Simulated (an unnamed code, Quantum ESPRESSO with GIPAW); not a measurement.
# 29Si and 7Li NMR of LiAlSi2O6 (Pyroxene-ideal), calculated

The task is to compute NMR shifts of LiAlSi2O6 (Pyroxene-ideal) site by site and to simulate its spectra.

Calculated with Quantum ESPRESSO with GIPAW 8.0dev (patched build); DFT, PBEsol, plane-wave PAW (pslibrary 1.0.0 recipes), scalar-relativistic, GIPAW; a patched development version of the program.

## (1) The starting structure

Symmetry: C2/c, No. 15, monoclinic system. The conventional cell has a = 9.572 Å, b = 8.715 Å, c = 5.032 Å, α = 90.00°, β = 112.10°, γ = 90.00°. Si has 4 O at 1.60 to 1.65 Å nearest. Nearest to Al lie 6 O at 1.84 to 2.05 Å. Nearest to O lie 2 Si at 1.63 Å and 1 Li at 2.24 Å. Nearest to O lie 1 Si at 1.60 Å and 1 Al at 1.84 Å and 1 Li at 2.15 Å. O has 1 Si at 1.65 Å and 2 Al at 1.88 to 2.05 Å and 1 Li at 2.08 Å nearest. Nearest to Li lie 6 O at 2.08 to 2.24 Å. Farther neighbours and most contacts between anions are not listed.

The cell is an idealised model from the Crystallography Open Database; it need not be the form that is stable at ambient conditions.

This structure had its atoms relaxed beforehand (DFT, PBEsol, plane-wave PAW (pslibrary 1.0.0 recipes), Quantum ESPRESSO with GIPAW), starting from the database entry, since shieldings follow bond lengths closely.

## (2) The SCF step

The shielding is a linear response of the occupied states, which this run provides. It is converged far beyond what an energy needs, since the response uses the wavefunctions themselves. No empty states are asked for: the response is solved without them. The mesh has a spacing of 0.34 Å⁻¹ at most. The PAW files were made with ld1.x from the pslibrary 1.0.0 recipes, with GIPAW reconstruction switched on.

Input file scf.in:

```
&control
  calculation = 'scf'
  prefix = 'x'
  outdir = './tmp/'
  pseudo_dir = './'
/
&system
  ibrav = 0
  nat = 20
  ntyp = 4
  ecutwfc = 55
  ecutrho = 330
  nbnd = 50
/
&electrons
  conv_thr = 1.0d-10
  mixing_beta = 0.7
  electron_maxstep = 100
/
ATOMIC_SPECIES
  Si 28.085 Si.pbesol-n-kjpaw_psl.1.0.0-gipaw.UPF
  Al 26.982 Al.pbesol-n-kjpaw_psl.1.0.0-gipaw.UPF
  O 15.999 O.pbesol-n-kjpaw_psl.1.0.0-gipaw.UPF
  Li 6.940 Li.pbesol-sl-kjpaw_psl.1.0.0-gipaw.UPF
CELL_PARAMETERS angstrom
  4.78600000 -4.35750000 0.00000000
  4.78600000 4.35750000 0.00000000
  -1.89316049 0.00000000 4.66229207
ATOMIC_POSITIONS crystal
  Si 0.39032868 0.20089078 0.26888400
  Si 0.79910922 0.60967132 0.23111600
  Si 0.60967132 0.79910922 0.73111600
  Si 0.20089078 0.39032868 0.76888400
  Al 0.90289483 0.09710517 0.25000000
  Al 0.09710517 0.90289483 0.75000000
  O 0.32919889 0.38482658 0.09424069
  O 0.61517342 0.67080111 0.40575931
  O 0.67080111 0.61517342 0.90575931
  O 0.38482658 0.32919889 0.59424069
  O 0.63061659 0.10496903 0.30062841
  O 0.89503097 0.36938341 0.19937159
  O 0.36938341 0.89503097 0.69937159
  O 0.10496903 0.63061659 0.80062841
  O 0.19022798 0.02981421 0.14575176
  O 0.97018579 0.80977202 0.35424824
  O 0.80977202 0.97018579 0.85424824
  O 0.02981421 0.19022798 0.64575176
  Li 0.26289177 0.73710823 0.25000000
  Li 0.73710823 0.26289177 0.75000000
K_POINTS automatic
  3 3 4 0 0 0
```

The run is started by

```console
$ mpirun -np 4 pw.x -nk 4 -in scf.in > scf.out
```

What it wrote:

```text
using ibrav=0 with symmetry is DISCOURAGED, use correct ibrav instead

     bravais-lattice index     =            0
     lattice parameter (alat)  =      12.2313  a.u.
     unit-cell volume          =    1312.3092 (a.u.)^3
     number of atoms/cell      =           20
     number of atomic types    =            4
     number of electrons       =       100.00
     number of Kohn-Sham states=           50
     kinetic-energy cutoff     =      55.0000  Ry
     charge density cutoff     =     330.0000  Ry
     scf convergence threshold =      1.0E-10
     mixing beta               =       0.7000
     number of iterations used =            8  plain     mixing
     Exchange-correlation= SLA-PW-PSX-PSC
                           (   1   4  10   8   0   0   0)
[...]
Si                4.00    28.08500     Si( 1.00)
     Al                3.00    26.98200     Al( 1.00)
     O                 6.00    15.99900     O ( 1.00)
     Li                3.00     6.94000     Li( 1.00)

      4 Sym. Ops., with inversion, found ( 2 have fractional translation)
[...]
number of k points=    14
[...]
Dense  grid:   132897 G-vectors     FFT dimensions: (  72,  72,  60)

     Smooth grid:    72301 G-vectors     FFT dimensions: (  60,  60,  48)

     Check: negative core charge=   -0.000003

     Initial potential from superposition of free atoms

     starting charge      99.9838, renormalised to     100.0000
     Starting wfcs are   82 randomized atomic wfcs

     Self-consistent Calculation

     iteration #  1     ecut=    55.00 Ry     beta= 0.70
     Davidson diagonalization with overlap
     ethr =  1.00E-02,  avg # of iterations =  2.0

     total energy              =    -782.13177676 Ry
     estimated scf accuracy    <       5.24154906 Ry

     iteration #  2     ecut=    55.00 Ry     beta= 0.70
     Davidson diagonalization with overlap
     ethr =  5.24E-03,  avg # of iterations =  5.4

     total energy              =    -785.45389944 Ry
     estimated scf accuracy    <       1.53980672 Ry

     iteration #  3     ecut=    55.00 Ry     beta= 0.70
     Davidson diagonalization with overlap
     ethr =  1.54E-03,  avg # of iterations =  3.4

     total energy              =    -785.40622590 Ry
     estimated scf accuracy    <       0.53294375 Ry

[...]
c_bands: 4 eigenvalues not converged on the other pools
[...]
total energy              =    -785.77626713 Ry
[...]
iteration # 36     ecut=    55.00 Ry     beta= 0.70
     Davidson diagonalization with overlap
     ethr =  6.95E-13,  avg # of iterations =  6.2

     total energy              =    -785.77626713 Ry
     estimated scf accuracy    <          3.6E-10 Ry

     iteration # 37     ecut=    55.00 Ry     beta= 0.70
     Davidson diagonalization with overlap
     ethr =  3.59E-13,  avg # of iterations =  2.0

     End of self-consistent calculation
     [one-electron energies left out]

!    total energy              =    -785.77626713 Ry
     total all-electron energy =     -5118.007897 Ry
     estimated scf accuracy    <          6.6E-11 Ry

     The total energy is the sum of the following terms:
     one-electron contribution =    -133.58441887 Ry
     hartree contribution      =     128.64649316 Ry
     xc contribution           =    -127.53187284 Ry
     ewald contribution        =    -337.85627814 Ry
     one-center paw contrib.   =    -315.45019043 Ry

     convergence has been achieved in  37 iterations
[...]
JOB DONE.
```

It took 4.9 min on 4 MPI ranks of Arm Neoverse V2, shared host; peak memory 1.2 GiB; 20 min of CPU time.

It converged in 37 cycles to an estimated accuracy of 7e-11 Ry, on 14 irreducible k-points.

## (3) Magnetic response

A uniform field breaks periodicity, so gipaw.x applies it as a wave of small q and takes the limit. It solves for the first-order states, builds the induced current and gets the field at each nucleus by Biot–Savart; the PAW spheres add what the smooth waves miss near the nuclei. pawproj makes the reconstruction use the PAW data sets' own projectors.

Input file nmr.in:

```
&inputgipaw
  job = 'nmr'
  prefix = 'x'
  tmp_dir = './tmp/'
  restart_mode = 'from_scratch'
  verbosity = 'low'
  q_gipaw = 0.01
  spline_ps = .true.
  conv_threshold = 1.0d-11
  use_nmr_macroscopic_shape = .false.
  pawproj(1) = .true.
  pawproj(2) = .true.
  pawproj(3) = .true.
  pawproj(4) = .true.
/
```

The run is started by

```console
$ mpirun -np 4 gipaw.x -in nmr.in > nmr.out
```

What it wrote:

```text
[banner, memory and clock lines left out]
[a note of our patched build left out]

     Parallelizing q-star over 1 images

     IMPORTANT: XC functional enforced from input :
     Exchange-correlation= PBESOL
                           (   1   4  10   8   0   0   0)
     Any further DFT definition will be discarded
     Please, verify this is what you really want

     Check: negative core charge=   -0.000003
[...]
alpha_pv=     84.4083 eV

     spline_ps is .false., expect some extrapolation errors

     q-space interpolation up to    66.00 Rydberg

     GIPAW job: nmr
     NMR macroscopic correction: no
[...]
Computing the magnetic susceptibility     isolve=0    ethr=  0.1000E-10
     Starting from scratch
     k-point #    1 of    14      pool #  1    cpu time:       1.8
[...]
End of magnetic susceptibility calculation

     f-sum rule (1st term):
           -92.0821          0.0000         -0.0066
             0.0000        -92.1128          0.0000
            -0.0065         -0.0000        -92.1069

     f-sum rule (2nd term):
            -2.0230          0.0000          0.0071
             0.0000         -1.9919         -0.0000
             0.0069          0.0000         -1.9982

     f-sum rule (should be   -94.0988):
           -94.1051          0.0000          0.0005
             0.0000        -94.1047          0.0000
             0.0005         -0.0000        -94.1051

[... susceptibilities left out ...]
     Contributions to the NMR chemical shifts: -------------------------------

     Macroscopic shape contribution in ppm:                    0.00
             0.0000          0.0000          0.0000
             0.0000          0.0000          0.0000
             0.0000          0.0000          0.0000

     Core contribution in ppm:

     Atom  1  Si  pos: (  0.358521 -0.127535  0.193683)  core sigma:         836.91
     Atom  2  Si  pos: (  0.974099 -0.127535  0.166478)  core sigma:         836.91
     Atom  3  Si  pos: (  0.827853  0.127535  0.526638)  core sigma:         836.91
     Atom  4  Si  pos: (  0.212275  0.127535  0.553843)  core sigma:         836.91
     Atom  5  Al  pos: (  0.666310 -0.542482  0.180080)  core sigma:         765.91
     Atom  6  Al  pos: (  0.520064  0.542482  0.540240)  core sigma:         765.91
     Atom  7  O   pos: (  0.500409  0.037450  0.067883)  core sigma:         270.50
     Atom  8  O   pos: (  0.832211  0.037450  0.292277)  core sigma:         270.50
     Atom  9  O   pos: (  0.685965 -0.037450  0.652437)  core sigma:         270.50
     Atom 10  O   pos: (  0.354164 -0.037450  0.428044)  core sigma:         270.50
     Atom 11  O   pos: (  0.455985 -0.353882  0.216549)  core sigma:         270.50
     Atom 12  O   pos: (  0.876635 -0.353882  0.143611)  core sigma:         270.50
     Atom 13  O   pos: (  0.730389  0.353882  0.503772)  core sigma:         270.50
     Atom 14  O   pos: (  0.309739  0.353882  0.576709)  core sigma:         270.50
     Atom 15  O   pos: (  0.120075 -0.107995  0.104988)  core sigma:         270.50
     Atom 16  O   pos: (  1.212545 -0.107995  0.255172)  core sigma:         270.50
     Atom 17  O   pos: (  1.066299  0.107995  0.615332)  core sigma:         270.50
     Atom 18  O   pos: ( -0.026171  0.107995  0.465148)  core sigma:         270.50
     Atom 19  Li  pos: (  0.666310  0.319257  0.180080)  core sigma:           0.00
     Atom 20  Li  pos: (  0.520064 -0.319257  0.540240)  core sigma:           0.00

     Bare contribution in ppm:

     Atom  1  Si  pos: (  0.358521 -0.127535  0.193683)  bare sigma:         -29.41
[...]
Atom  2  Si  pos: (  0.974099 -0.127535  0.166478)  bare sigma:         -29.41
[...]
Atom  3  Si  pos: (  0.827853  0.127535  0.526638)  bare sigma:         -29.41
[...]
Atom  4  Si  pos: (  0.212275  0.127535  0.553843)  bare sigma:         -29.41
[...]
Atom  5  Al  pos: (  0.666310 -0.542482  0.180080)  bare sigma:         -19.06
[...]
Atom  6  Al  pos: (  0.520064  0.542482  0.540240)  bare sigma:         -19.06
[...]
Atom  7  O   pos: (  0.500409  0.037450  0.067883)  bare sigma:          48.49
[...]
Atom  8  O   pos: (  0.832211  0.037450  0.292277)  bare sigma:          48.49
[...]
Atom  9  O   pos: (  0.685965 -0.037450  0.652437)  bare sigma:          48.49
[...]
Atom 10  O   pos: (  0.354164 -0.037450  0.428044)  bare sigma:          48.49
[...]
Atom 11  O   pos: (  0.455985 -0.353882  0.216549)  bare sigma:          49.93
[...]
Atom 12  O   pos: (  0.876635 -0.353882  0.143611)  bare sigma:          49.93
[...]
Atom 13  O   pos: (  0.730389  0.353882  0.503772)  bare sigma:          49.93
[...]
Atom 14  O   pos: (  0.309739  0.353882  0.576709)  bare sigma:          49.93
[...]
Atom 15  O   pos: (  0.120075 -0.107995  0.104988)  bare sigma:          48.30
[...]
Atom 16  O   pos: (  1.212545 -0.107995  0.255172)  bare sigma:          48.30
[...]
Atom 17  O   pos: (  1.066299  0.107995  0.615332)  para_oo sigma:          -1.36
[...]
Atom 18  O   pos: ( -0.026171  0.107995  0.465148)  para_oo sigma:          -1.36
[...]
Atom 19  Li  pos: (  0.666310  0.319257  0.180080)  para_oo sigma:          -0.00
[...]
Atom 20  Li  pos: (  0.520064 -0.319257  0.540240)  para_oo sigma:          -0.00
[...]
Paramagnetic US L_R Q_R contribution in ppm:

     Atom  1  Si  pos: (  0.358521 -0.127535  0.193683)  para_lq sigma:           1.51
[...]
Atom  2  Si  pos: (  0.974099 -0.127535  0.166478)  para_lq sigma:           1.51
[...]
Atom  3  Si  pos: (  0.827853  0.127535  0.526638)  para_lq sigma:           1.51
[...]
Atom  4  Si  pos: (  0.212275  0.127535  0.553843)  para_lq sigma:           1.51
[...]
Atom  5  Al  pos: (  0.666310 -0.542482  0.180080)  para_lq sigma:          -0.03
[...]
Atom  6  Al  pos: (  0.520064  0.542482  0.540240)  para_lq sigma:          -0.03
[...]
Atom  7  O   pos: (  0.500409  0.037450  0.067883)  para_lq sigma:        -202.47
[...]
Atom  8  O   pos: (  0.832211  0.037450  0.292277)  para_lq sigma:        -202.47
[...]
Atom  9  O   pos: (  0.685965 -0.037450  0.652437)  para_lq sigma:        -202.47
[...]
Atom 10  O   pos: (  0.354164 -0.037450  0.428044)  para_lq sigma:        -202.47
[...]
Atom 11  O   pos: (  0.455985 -0.353882  0.216549)  para_lq sigma:        -205.85
[...]
Atom 12  O   pos: (  0.876635 -0.353882  0.143611)  para_lq sigma:        -205.85
[...]
Atom 13  O   pos: (  0.730389  0.353882  0.503772)  para_lq sigma:        -205.85
[...]
Atom 14  O   pos: (  0.309739  0.353882  0.576709)  para_lq sigma:        -205.85
[...]
Atom 15  O   pos: (  0.120075 -0.107995  0.104988)  para_lq sigma:        -203.35
[...]
Atom 16  O   pos: (  1.212545 -0.107995  0.255172)  para_lq sigma:        -203.35
[...]
Atom 17  O   pos: (  1.066299  0.107995  0.615332)  para_lq sigma:        -203.35
[...]
Atom 18  O   pos: ( -0.026171  0.107995  0.465148)  para_lq sigma:        -203.35
[...]
Atom 19  Li  pos: (  0.666310  0.319257  0.180080)  para_lq sigma:          -0.15
[...]
Atom 20  Li  pos: (  0.520064 -0.319257  0.540240)  para_lq sigma:          -0.15
[...]
Total NMR chemical shifts in ppm: ---------------------------------------
     (adopting the Simpson convention for anisotropy and asymmetry)-----------

     Atom  1  Si  pos: (  0.358521 -0.127535  0.193683)  Total sigma:         409.43
           403.4148        -23.9460          6.2546
           -17.6472        441.4674         -1.9993
             7.1240        -10.7931        383.4149

     Si      1    anisotropy:     63.40    eta:    0.3271
[...]
Atom  2  Si  pos: (  0.974099 -0.127535  0.166478)  Total sigma:         409.43
[... its tensor is left out ...]
     Atom  3  Si  pos: (  0.827853  0.127535  0.526638)  Total sigma:         409.43
[... its tensor is left out ...]
     Atom  4  Si  pos: (  0.212275  0.127535  0.553843)  Total sigma:         409.43
[... its tensor is left out ...]
     Atom  5  Al  pos: (  0.666310 -0.542482  0.180080)  Total sigma:         542.49
           539.8229         -0.0000         -0.1819
            -0.0000        539.0629          0.0000
            -0.1430          0.0000        548.5969

     Al      5    anisotropy:      9.16    eta:    0.1240
[...]
Atom  6  Al  pos: (  0.520064  0.542482  0.540240)  Total sigma:         542.49
[... its tensor is left out ...]
     Atom  7  O   pos: (  0.500409  0.037450  0.067883)  Total sigma:         175.31
           169.1525         10.4655         -9.4292
             8.2958        175.5663        -21.2558
            -9.3963        -22.1044        181.2083

     O       7    anisotropy:     44.75    eta:    0.2648
[...]
Atom  8  O   pos: (  0.832211  0.037450  0.292277)  Total sigma:         175.31
[... its tensor is left out ...]
     Atom  9  O   pos: (  0.685965 -0.037450  0.652437)  Total sigma:         175.31
[... its tensor is left out ...]
     Atom 10  O   pos: (  0.354164 -0.037450  0.428044)  Total sigma:         175.31
[... its tensor is left out ...]
     Atom 11  O   pos: (  0.455985 -0.353882  0.216549)  Total sigma:         180.66
           174.8985        -14.1935          1.2007
           -19.7092        205.5799          4.2246
            -0.4477          2.7751        161.5144

     O      11    anisotropy:     48.93    eta:    0.2144
[...]
Atom 12  O   pos: (  0.876635 -0.353882  0.143611)  Total sigma:         180.66
[... its tensor is left out ...]
     Atom 13  O   pos: (  0.730389  0.353882  0.503772)  Total sigma:         180.66
[... its tensor is left out ...]
     Atom 14  O   pos: (  0.309739  0.353882  0.576709)  Total sigma:         180.66
[... its tensor is left out ...]
     Atom 15  O   pos: (  0.120075 -0.107995  0.104988)  Total sigma:         176.04
           189.6656        -14.9383         11.7936
           -15.0886        169.2968          5.0416
            10.1661          5.8079        169.1677

     O      15    anisotropy:     35.14    eta:    0.8657
[...]
Atom 16  O   pos: (  1.212545 -0.107995  0.255172)  Total sigma:         176.04
[... its tensor is left out ...]
     Atom 17  O   pos: (  1.066299  0.107995  0.615332)  Total sigma:         176.04
[... its tensor is left out ...]
     Atom 18  O   pos: ( -0.026171  0.107995  0.465148)  Total sigma:         176.04
[... its tensor is left out ...]
     Atom 19  Li  pos: (  0.666310  0.319257  0.180080)  Total sigma:          80.00
            78.0423          0.0000          1.0317
            -0.0000         80.7049         -0.0000
             0.8498          0.0000         81.2673

     Li     19    anisotropy:     -3.33    eta:    0.3684
[...]
Atom 20  Li  pos: (  0.520064 -0.319257  0.540240)  Total sigma:          80.00
[... its tensor is left out ...]
```

It took 28 min on 4 MPI ranks; peak memory 0.7 GiB.

The f-sum rule is met to 0.0063 of 94.1 (0.007 %). Converged shieldings require that this miss be small, but a small miss does not prove them.

From the symmetric part of each tensor, with principal values σ11 ≤ σ22 ≤ σ33: σ_iso is their mean, the span is σ33 − σ11 and the skew 3(σ_iso − σ22)/span. (gipaw.x prints an anisotropy in another convention.)

```tsv
site	atom no.	atoms in cell	σ_iso (ppm)	span (ppm)	skew
Si	1	4	409.4	70.3	0.61
Al	5	2	542.5	9.5	0.84
O(1)	7	4	175.3	48.7	0.68
O(2)	11	4	180.7	52.4	0.73
O(3)	15	4	176.0	45.3	0.10
Li	19	2	80.00	3.73	-0.56
```

The macroscopic shape term is switched off. For a spherical sample the valence susceptibility of this run would add about 9 ppm to every site, a rough estimate, since the susceptibility converges slowly and lacks part of the PAW terms. Differences within the crystal don't depend on it, but shieldings of different compounds can't be compared to better than a few ppm without it.

In this run the largest span is that of Si (site symmetry 1), with principal values 381.4, 395.2 and 451.7 ppm.

(Part 1 of 2 ends here.)

[Banner, clock, file and message-heading lines were taken out of the pw.x and gipaw.x logs.]

[Logs are printed without paths, hosts, clocks, repeated set-up lines and the standing remarks that a program may print on its own settings, such as how far it seeks lower states.]

[Hosts, paths, dates, database ids (printed as entryN), source tags and the programs' standing remarks are cut or masked in the printed files.]

[Where no reference line passes its bar on scatter, no shift is given, so a measured shift of this compound may stand uncompared.]
